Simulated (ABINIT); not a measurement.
# Excitons of CsSnBr3 (Pm-3m): kernels and approximations

Wanted: excitons and ε₂ of CsSnBr3 (Pm-3m), with cost.

Program: ABINIT 10.8.3. Level of theory: PBE and many-body steps on it, plane waves. Results are calculated unless marked as measured.

**1. The starting structure**

Symmetry: Pm-3m, No. 221, cubic system. The conventional cell has a = 5.839 Å, b = 5.839 Å, c = 5.839 Å, α = 90.00°, β = 90.00°, γ = 90.00°. Nearest to Cs lie 12 Br at 4.13 Å. Nearest to Sn lie 6 Br at 2.92 Å. Nearest to Br lie 2 Sn at 2.92 Å and 4 Cs at 4.13 Å. Farther neighbours and most contacts between anions are not listed.

The cell and positions are those that the Materials Project relaxed with its own functionals (PBE, PBE+U or r2SCAN), kept fixed. Spin-orbit coupling is left out unless a step names it.

**2. Empty states on the mesh, 2×2×2 mesh, 347 bands**

This step: ABINIT 10.8.3; DFT, PBE, plane waves, norm-conserving pseudopotentials.

The sums over transitions need many empty states on a uniform mesh; this step solves for them.

The input, run.abi:

```
acell 3*1.0 Angstrom
rprim 
  5.839005610000 0.000000000000 0.000000000000
  0.000000000000 5.839005610000 0.000000000000
  0.000000000000 0.000000000000 5.839005610000
ntypat 3
znucl 55 50 35
natom 5
typat 1 2 3 3 3
xred 
  0.000000000000 0.000000000000 0.000000000000
  0.500000000000 0.500000000000 0.500000000000
  0.500000000000 0.000000000000 0.500000000000
  0.500000000000 0.500000000000 0.000000000000
  0.000000000000 0.500000000000 0.500000000000
pp_dirpath "pseudos"
pseudos "Cs.upf, Sn.upf, Br.upf"
ecut 38
ngkpt 2 2 2
nshiftk 1
shiftk 0 0 0
kptopt 1
chksymbreak 0
iscf -2
irdden 1
istwfk *1
nband 347
nbdbuf 30
tolwfr 1e-09
nstep 60
prtvol 0
indata_prefix "in"
outdata_prefix "out"
tmpdata_prefix "tmp"
```

Command:

```bash
> OMP_NUM_THREADS=1 mpirun -n 4 abinit run.abi > log
```

Numbers of over 12 decimals in the logs are rounded to 6 here.

Log:

```text
.Version 10.8.3 of ABINIT. v10.8.2 released Aug 2026.

 Symmetries : space group Pm -3 m (#221); Bravais cP (primitive cubic)
[... echo of the input left out ...]
== DATASET  1 ==================================================================
-   mpi_nproc: 4, omp_nthreads: 1 (-1 if OMP is not activated)

--- !DatasetInfo
iteration_state: {dtset: 1, }
dimensions: {natom: 5, nkpt: 4, mband: 347, nsppol: 1, nspinor: 1, nspden: 1, mpw: 15155, }
cutoff_energies: {ecut:  38.0, pawecutdg:  -1.0, }
[...]
2.63113    2.63113    2.63113    2.63194    2.63194    2.63194    2.63518    2.63518
   2.63519    2.64785    2.64786    2.65276    2.65278    2.65291    2.65842    2.65844
   2.65855    2.68693    2.68807
 prteigrs : prtvol=0 or 1, do not print more k-points.

== END DATASET(S) ==============================================================
================================================================================

 -outvars: echo values of variables after computation  --------
            nband         347
             nkpt           4
          spgroup         221
 [... the other variables as echoed above ...]

 Calculation completed.
```

Wall time 11 min (4 MPI ranks of Intel Xeon Platinum 8259CL at 2.50GHz (Skylake/Cascade Lake), shared host); peak memory 0.8 GiB; 46 min of CPU time.

Numbers from this step:

```yaml
gap: 0.5029 eV
k_of_the_valence_top: 0.5, 0.5, 0.5
k_of_the_conduction_bottom: 0.5, 0.5, 0.5
least_direct_gap: 0.5029 eV
k_points_computed: 4
lowest_point_of_the_top_converged_band_above_the_valence_top: 65.2866 eV
```

On this mesh the gap is 0.503 eV.

The density comes from a self-consistent run that is not shown.

**3. Screening, 2×2×2 mesh, 317 bands, screening to 119.7 eV**

The RPA dielectric matrix is built and inverted for each q.

This step: RPA screening on PBE, plane waves, norm-conserving pseudopotentials.

Edit run.abi of step 2 so:

```diff
@@ -23,10 +23,11 @@
 chksymbreak 0
-iscf -2
-irdden 1
 istwfk *1
-nband 347
-nbdbuf 30
-tolwfr 1e-09
-nstep 60
-prtvol 0
+occopt 1
+irdwfk 1
+optdriver 3
+nband 317
+ecuteps 4.4
+inclvkb 2
+awtr 1
+symchi 1
 indata_prefix "in"
```

Log:

```text
.Version 10.8.3 of ABINIT. v10.8.2 released Aug 2026.

 Symmetries : space group Pm -3 m (#221); Bravais cP (primitive cubic)
[... echo of the input left out ...]
== DATASET  1 ==================================================================
-   mpi_nproc: 4, omp_nthreads: 1 (-1 if OMP is not activated)

--- !DatasetInfo
iteration_state: {dtset: 1, }
dimensions: {natom: 5, nkpt: 4, mband: 317, nsppol: 1, nspinor: 1, nspden: 1, mpw: 15155, }
cutoff_energies: {ecut:  38.0, pawecutdg:  -1.0, }
[...]
--------------------------------------------------------------------------------
[... chi0 elements left out ...]
 For q-point:  0.000010 0.000020 0.000030
  dielectric constant = 110.3422
  dielectric constant without local fields = 137.9075

  Average fulfillment of the sum rule on Im[epsilon] for q-point    1 :     59.76  [%]
[... wings left out ...]
  q-point number  2        q = ( 0.500000, 0.000000, 0.000000) [r.l.u.]
--------------------------------------------------------------------------------
[... chi0 elements left out ...]
  Average fulfillment of the sum rule on Im[epsilon] for q-point    2 :     63.60  [%]

 [... 2 further q-points ...]
```

Elapsed: 5.5 min, on 4 MPI ranks; peak memory 3.9 GiB.

Numbers from this step:

* ε∞ with local fields, on this mesh, along the program's q direction: 110.3
* the same without local fields: 137.9
* plasma frequency: 23.83 eV
* plane waves in the screening matrix: 619

Local fields lower ε∞ by 20 %. The value itself is an artefact of the mesh, where one narrow direct gap carries too much weight.

**4. Self-energy, 2×2×2 mesh, 317 bands, screening to 119.7 eV**

The self-energy is evaluated for the states that the input lists, and the levels follow from it, in one-shot runs by the linearised quasiparticle equation.

This step: G0W0 on PBE, plane waves, norm-conserving pseudopotentials.

Edit run.abi of step 3 so:

```diff
@@ -26,8 +26,17 @@
 irdwfk 1
-optdriver 3
+optdriver 4
 nband 317
+gwcalctyp 0
+ecutsigx 38
+symsigma 1
+nkptgw 2
+kptgw 
+  0.5000000000 0.5000000000 0.5000000000
+  0.0000000000 0.0000000000 0.0000000000
+bdgw 
+  38 44
+  39 44
 ecuteps 4.4
-inclvkb 2
-awtr 1
-symchi 1
+irdscr 1
+ppmodel 1
 indata_prefix "in"
```

Log:

```text
.Version 10.8.3 of ABINIT. v10.8.2 released Aug 2026.

 Symmetries : space group Pm -3 m (#221); Bravais cP (primitive cubic)
[... echo of the input left out ...]
== DATASET  1 ==================================================================
-   mpi_nproc: 4, omp_nthreads: 1 (-1 if OMP is not activated)

--- !DatasetInfo
iteration_state: {dtset: 1, }
dimensions: {natom: 5, nkpt: 4, mband: 317, nsppol: 1, nspinor: 1, nspden: 1, mpw: 15155, }
cutoff_energies: {ecut:  38.0, pawecutdg:  -1.0, }
[...]
Band     E0 <VxcDFT>   SigX SigC(E0)      Z dSigC/dE  Sig(E)    E-E0       E
[...]
43   6.243  -6.532  -2.884  -3.461   0.833  -0.201  -6.376   0.156   6.399
       44   6.243  -6.532  -2.884  -3.461   0.833  -0.201  -6.376   0.156   6.399

== END DATASET(S) ==============================================================
================================================================================

 -outvars: echo values of variables after computation  --------
           etotal      0.0000000000E+00
            nband         317
             nkpt           4
          spgroup         221
 [... the other variables as echoed above ...]

 Calculation completed.
```

Run time: 1.7 min. Hardware: 4 MPI ranks; peak memory 3.3 GiB; 6.7 min of CPU time.

Numbers from this step:

```yaml
g0w0_gap_on_the_points_computed: 1.755 eV
starting_gap_on_the_mesh: 0.5029 eV
k_of_the_valence_top: 0.5, 0.5, 0.5
k_of_the_conduction_bottom: 0.5, 0.5, 0.5
least_direct_g0w0_gap_on_the_computed_points: 1.755 eV
```

The gap on the mesh goes from 0.50 eV to 1.75 eV, a correction of +1.25 eV.

The gap opens by 1.252 eV; the next steps shift the empty bands rigidly by 1.252 eV.

**5. Excitons**

Optical absorption needs the electron-hole interaction, solved here in a basis of vertical transitions on the mesh.

This step: Bethe-Salpeter equation on PBE with a scissors shift, plane waves, norm-conserving pseudopotentials.

Edit run.abi of step 4 so:

```diff
@@ -26,17 +26,17 @@
 irdwfk 1
-optdriver 4
-nband 317
-gwcalctyp 0
-ecutsigx 38
-symsigma 1
-nkptgw 2
-kptgw 
-  0.5000000000 0.5000000000 0.5000000000
-  0.0000000000 0.0000000000 0.0000000000
-bdgw 
-  38 44
-  39 44
-ecuteps 4.4
+optdriver 99
+bs_calctype 1
+mbpt_sciss 1.252 eV
+bs_loband 33
+nband 50
+bs_exchange_term 1
+bs_coulomb_term 11
+bs_coupling 0
+bs_algorithm 1
+bs_freq_mesh 0 8 0.05 eV
+zcut 0.15 eV
+ecuteps 4
+ecutwfn 19
+inclvkb 2
 irdscr 1
-ppmodel 1
 indata_prefix "in"
```

Log:

```text
.Version 10.8.3 of ABINIT. v10.8.2 released Aug 2026.

 Symmetries : space group Pm -3 m (#221); Bravais cP (primitive cubic)
[... echo of the input left out ...]
== DATASET  1 ==================================================================
-   mpi_nproc: 4, omp_nthreads: 1 (-1 if OMP is not activated)

--- !DatasetInfo
iteration_state: {dtset: 1, }
dimensions: {natom: 5, nkpt: 4, mband: 50, nsppol: 1, nspinor: 1, nspden: 1, mpw: 5400, }
cutoff_energies: {ecut:  19.0, pawecutdg:  -1.0, }
electrons: {nelect:   8.20000000E+01, charge:   0.00000000E+00, occopt:   1.00000000E+00, tsmear:   1.00000000E-02, }

 Exciton: Calculation of dielectric properties by solving the Bethe-Salpeter equation
 in frequency domain and reciprocal space on a transitions basis set.
 Based on a program developed by L. Reining, V. Olevano, F. Sottile,
 S. Albrecht, and G. Onida. Incorporated in ABINIT by M. Giantomassi.

.Using double precision arithmetic ; gwpc =  8

[... cell and pseudopotentials left out ...]
--------------------------------------------------------------------------------

 ==== K-mesh for the wavefunctions ====
 Number of points in the irreducible wedge :     4
[... list of points left out ...]
 Together with 48 symmetry operations and time-reversal symmetry
 yields     8 points in the full Brillouin Zone.

 ==== Q-mesh for the screening function ====
 Number of points in the irreducible wedge :     4
[... list of points left out ...]
 Together with 48 symmetry operations and time-reversal symmetry
 yields     8 points in the full Brillouin Zone.

 vcoul_init : cutoff-mode = AUXILIARY_FUNCTION
 q-points for optical limit:   1
     1)      0.000010    0.000020    0.000030
 setmesh: FFT mesh size selected  =    32x   32x   32
          total number of points  =        32768

 ==== Fundamental parameters for the solution of the Bethe-Salpeter equation: ====
 Algorithm: Direct diagonalization.
 Dimension of the v, W matrices,  npweps  = 485
 Cutoff for the wavefunctions,    npwwfn  = 5377
 Number of k-points in the IBZ,   nkibz   = 4
 Highest empty band included,     nband   = 50
 === Spin UP ===
 Number of resonant transitions          648
 Lowest occupied state                   33
 Highest occupied state                  41
 Lowest unoccupied state                 42
 Highest unoccupied state                50
 Minimum frequency [eV]           Emin    =   0.00
 Maximum frequency [eV]           Emax    =   8.00
 Frequency step [eV]              dE      =   0.05
 Lorentzian broadening [eV]       eta     =   0.15
 RPA L0 with KS energies and KS wavefunctions
 Scissors operator energy [eV] =          1.25
 Local fields effects (v term) included
 Excitonic effects (W term) included
 Full W_GG' included
 W is read from an external SCR file
 Resonant-only calculation (Hermitian case)

 Calculating epsilon_Macro(q-->0,w), along the following directions:
 q = (  1.756135  0.000000  0.000000) [r.l.u.]
 q = (  0.000000  1.756135  0.000000) [r.l.u.]
 q = (  0.000000  0.000000  1.756135) [r.l.u.]
 q = (  1.756135  0.000000  0.000000) [r.l.u.]
 q = (  0.000000  1.756135  0.000000) [r.l.u.]
 q = (  0.000000  0.000000  1.756135) [r.l.u.]
 Number of electrons calculated from density =   81.4969; Expected =   82.0000
 average of density, n =  0.060664
 r_s =    1.5788
 omega_plasma =   23.7585 [eV]

. Writing resonant excitonic Hamiltonian on file out_BSR; file size=   0.00 [Gb].
 Direct diagonalization of the resonant excitonic Hamiltonian, Matrix size= 648
. Using LAPACK sequential version.
 Excitonic eigenvalues in eV up to n=   32
   1.65422   1.65426   1.65435   3.06450   3.06451   3.06459   3.24831   3.24838
   3.24844   4.07296   4.07297   4.07297   4.07851   4.07854   4.07858   4.18867
   4.18868   4.19391   4.51927   4.51937   4.51946   4.79923   4.79924   4.79925
   4.80005   4.80006   4.80009   4.96429   4.96435   4.96447   4.96486   4.96492

 First excitonic eigenvalue=    1.65 [eV]
 Last  excitonic eigenvalue=   12.23 [eV]

 GW  direct gap       1.75  0.00 [eV]
 EXC direct gap       1.65  0.00 [eV]
 EXC binding energy   0.10  0.00 [eV]

 Excitonic eigenvalues up to the GW energy gap [eV]
  1 (  1.65  0.00)
  2 (  1.65  0.00)
  3 (  1.65  0.00)

 Macroscopic dielectric function:
 omega [eV] <KS_RPA_nlf>  <GW_RPA_nlf>  <BSE>
   0.0000 126.0517   0.0000  43.3830   0.0000  49.9721   0.0000
   0.0500 126.7602   6.3877  43.4121   0.1796  50.0124   0.2501
   0.1000 128.8976  13.3750  43.4995   0.3609  50.1337   0.5028
   0.1500 132.4811  21.6840  43.6462   0.5455  50.3373   0.7609
   0.2000 137.4595  32.3145  43.8533   0.7353  50.6251   1.0273
   0.2500 143.5054  46.7632  44.1228   0.9322  51.0002   1.3050
   0.3000 149.4695  67.2852  44.4571   1.1383  51.4666   1.5974
   0.3500 152.0447  96.8686  44.8595   1.3558  52.0292   1.9085
   0.4000 143.2315 137.3648  45.3337   1.5875  52.6944   2.2426
   0.4500 109.5467 181.9363  45.8847   1.8364  53.4697   2.6048

 Writing KS-RPA macroscopic dielectric function without local fields to file: out_RPA_NLF_MDF
 Writing GW-RPA macroscopic dielectric function without local fields to file: out_GW_NLF_MDF
 Writing EXC Macroscopic dielectric function to file: out_EXC_MDF

== END DATASET(S) ==============================================================
================================================================================

 -outvars: echo values of variables after computation  --------
           etotal      0.0000000000E+00
            nband          50
             nkpt           4
          spgroup         221
 [... the other variables as echoed above ...]

 Calculation completed.
```

The job ended after 45 s (4 MPI ranks; peak memory 0.76 GiB).

Numbers from this step:

| Quantity | Value |
| --- | --- |
| direct gap of the transition levels | 1.755 eV |
| transitions in the window | 648 |
| first strong exciton (over a fiftieth of the strongest listed) | 1.654 eV |
| lowest state | 1.654 eV |
| binding of the lowest state below the direct gap | 0.1008 eV |
| Coulomb term of one mesh cell | 0.03174 eV |

The lowest state lies at 1.654 eV, 0.101 eV under the direct gap.

Lines within 3 meV are set at the lowest of them, and the highest group, which the list may cut short, is left out. Exciton lines, with heights relative to the strongest:

```csv
position (eV),lines merged,"oscillator strength, relative"
1.654,3,100
3.064,3,8.2
3.248,3,0.0
4.073,3,0.0
4.079,3,1.6
```

Mean over the three Cartesian directions of q; broadening 0.15 eV; transition window only. Limits: finite bands, cutoff and mesh; no spin-orbit coupling; coarse k mesh. The ε₂ by photon energy; read off at these points:

```csv
photon energy (eV),BSE,no electron-hole interaction,"Kohn-Sham, no shift"
0.00,0,0,0
0.20,1.03,0.735,32.3
0.40,2.24,1.59,137
0.50,3.00,2.11,206
0.60,3.93,2.72,145
0.80,6.65,4.46,40.5
1.00,11.8,7.52,16.4
1.20,24.1,14.0,9.13
1.40,64.4,31.6,6.96
1.60,222,102,8.10
1.65,251,141,9.19
1.75,178,210,13.4
1.80,129,193,17.3
2.00,39.8,57.5,43.7
2.20,17.9,22.0,16.4
2.40,10.5,11.9,6.47
2.60,7.88,8.41,3.97
2.80,9.07,8.36,3.79
3.00,20.3,14.1,5.51
3.20,13.6,40.0,6.04
3.40,5.42,23.2,14.9
3.60,3.42,8.33,13.7
3.80,3.21,4.73,11.9
4.00,5.31,3.97,6.16
4.20,5.40,5.45,8.09
4.40,8.06,5.74,9.55
4.60,9.35,11.6,3.49
4.80,3.80,16.5,2.22
5.00,2.74,12.4,2.46
5.20,2.33,7.26,2.02
5.40,1.81,6.83,0.991
5.60,2.20,11.5,0.722
5.80,1.42,4.48,0.664
6.00,1.52,2.44,0.809
6.20,2.26,2.46,1.52
6.40,2.47,2.51,1.59
6.60,1.04,1.23,1.55
6.80,0.707,0.837,3.26
7.00,0.670,0.738,3.22
7.20,0.830,0.803,2.94
7.40,1.67,1.32,3.25
7.60,2.43,1.84,3.15
7.80,1.92,1.47,3.08
```

**6. Triplet (no exchange term)**

Edit run.abi of step 5 so:

```diff
@@ -29,5 +29,5 @@
 mbpt_sciss 1.252 eV
-bs_loband 33
-nband 50
-bs_exchange_term 1
+bs_loband 36
+nband 44
+bs_exchange_term 0
 bs_coulomb_term 11
@@ -35,3 +35,3 @@
 bs_algorithm 1
-bs_freq_mesh 0 8 0.05 eV
+bs_freq_mesh 0 6 0.05 eV
 zcut 0.15 eV
```

Log:

```text
.Version 10.8.3 of ABINIT. v10.8.2 released Aug 2026.

 Symmetries : space group Pm -3 m (#221); Bravais cP (primitive cubic)
[... echo of the input left out ...]
== DATASET  1 ==================================================================
-   mpi_nproc: 4, omp_nthreads: 1 (-1 if OMP is not activated)

--- !DatasetInfo
iteration_state: {dtset: 1, }
dimensions: {natom: 5, nkpt: 4, mband: 44, nsppol: 1, nspinor: 1, nspden: 1, mpw: 5400, }
cutoff_energies: {ecut:  19.0, pawecutdg:  -1.0, }
electrons: {nelect:   8.20000000E+01, charge:   0.00000000E+00, occopt:   1.00000000E+00, tsmear:   1.00000000E-02, }

 Exciton: Calculation of dielectric properties by solving the Bethe-Salpeter equation
 in frequency domain and reciprocal space on a transitions basis set.
 Based on a program developed by L. Reining, V. Olevano, F. Sottile,
 S. Albrecht, and G. Onida. Incorporated in ABINIT by M. Giantomassi.

.Using double precision arithmetic ; gwpc =  8

[... cell and pseudopotentials left out ...]
--------------------------------------------------------------------------------

 ==== K-mesh for the wavefunctions ====
 Number of points in the irreducible wedge :     4
[... list of points left out ...]
 Together with 48 symmetry operations and time-reversal symmetry
 yields     8 points in the full Brillouin Zone.

 ==== Q-mesh for the screening function ====
 Number of points in the irreducible wedge :     4
[... list of points left out ...]
 Together with 48 symmetry operations and time-reversal symmetry
 yields     8 points in the full Brillouin Zone.

 vcoul_init : cutoff-mode = AUXILIARY_FUNCTION
 q-points for optical limit:   1
     1)      0.000010    0.000020    0.000030
 setmesh: FFT mesh size selected  =    32x   32x   32
          total number of points  =        32768
[...]
q = (  0.000000  0.000000  1.756135) [r.l.u.]
 Number of electrons calculated from density =   81.4969; Expected =   82.0000
 average of density, n =  0.060664
 r_s =    1.5788
 omega_plasma =   23.7585 [eV]

. Writing resonant excitonic Hamiltonian on file out_BSR; file size=   0.00 [Gb].
 Direct diagonalization of the resonant excitonic Hamiltonian, Matrix size= 144
. Using LAPACK sequential version.
 Excitonic eigenvalues in eV up to n=   32
   1.49039   1.49039   1.49039   2.98373   2.98373   2.98378   3.24103   3.24107
   3.24107   4.01245   4.01245   4.01245   4.02064   4.02065   4.02065   4.18859
   4.18859   4.19813   4.58155   4.58155   4.58158   4.79142   4.79142   4.79143
   4.79249   4.79250   4.79250   4.97222   4.97222   4.97222   4.99434   4.99434

 First excitonic eigenvalue=    1.49 [eV]
 Last  excitonic eigenvalue=    8.81 [eV]

 GW  direct gap       1.75  0.00 [eV]
 EXC direct gap       1.49  0.00 [eV]
 EXC binding energy   0.26  0.00 [eV]

 Excitonic eigenvalues up to the GW energy gap [eV]
  1 (  1.49  0.00)
  2 (  1.49  0.00)
  3 (  1.49  0.00)

 Macroscopic dielectric function:
 omega [eV] <KS_RPA_nlf>  <GW_RPA_nlf>  <BSE>
   0.0000 124.8620   0.0000  42.4197   0.0000  53.9381   0.0000
   0.0500 125.5704   6.3870  42.4487   0.1793  53.9929   0.3428
   0.1000 127.7074  13.3736  42.5360   0.3602  54.1579   0.6901
[...]
0.4000 142.0343 137.3592  44.3668   1.5848  57.6845   3.1602
   0.4500 108.3475 181.9299  44.9167   1.8332  58.7682   3.7002

 Writing KS-RPA macroscopic dielectric function without local fields to file: out_RPA_NLF_MDF
 Writing GW-RPA macroscopic dielectric function without local fields to file: out_GW_NLF_MDF
 Writing EXC Macroscopic dielectric function to file: out_EXC_MDF

== END DATASET(S) ==============================================================
================================================================================

 -outvars: echo values of variables after computation  --------
           etotal      0.0000000000E+00
            nband          44
             nkpt           4
          spgroup         221
 [... the other variables as echoed above ...]

 Calculation completed.
```

Wall time 11 s (4 MPI ranks); peak memory 0.66 GiB; 42 s of CPU time.

The lowest triplet lies at 1.490 eV; without spin-orbit coupling triplets are dark, so no spectrum is read.

[end of part 1 of 2]

[Paths, hosts, dates, memory and timing lines, banners, echoed tables and standing remarks are left out of the program output.]

[Logs are printed without paths, hosts, clocks, repeated set-up lines and the standing remarks that a program may print on its own settings, such as how far it seeks lower states.]

[Runs of the session that timed out or met a known fault of the program may be left out.]

[Hosts, paths, dates, database ids (printed as entryN), source tags and the programs' standing remarks are cut or masked in the printed files.]

[G0W0 gaps are taken among the corrected bands and points alone; a level outside them can change the order at an edge.]

[Where the unnamed code stands beside ABINIT at settings called matched, ABINIT's density can come from a denser mesh and the files from another edition; pairs whose starting gaps differed by over 0.03 eV were left out, so agreement reads better than it is.]
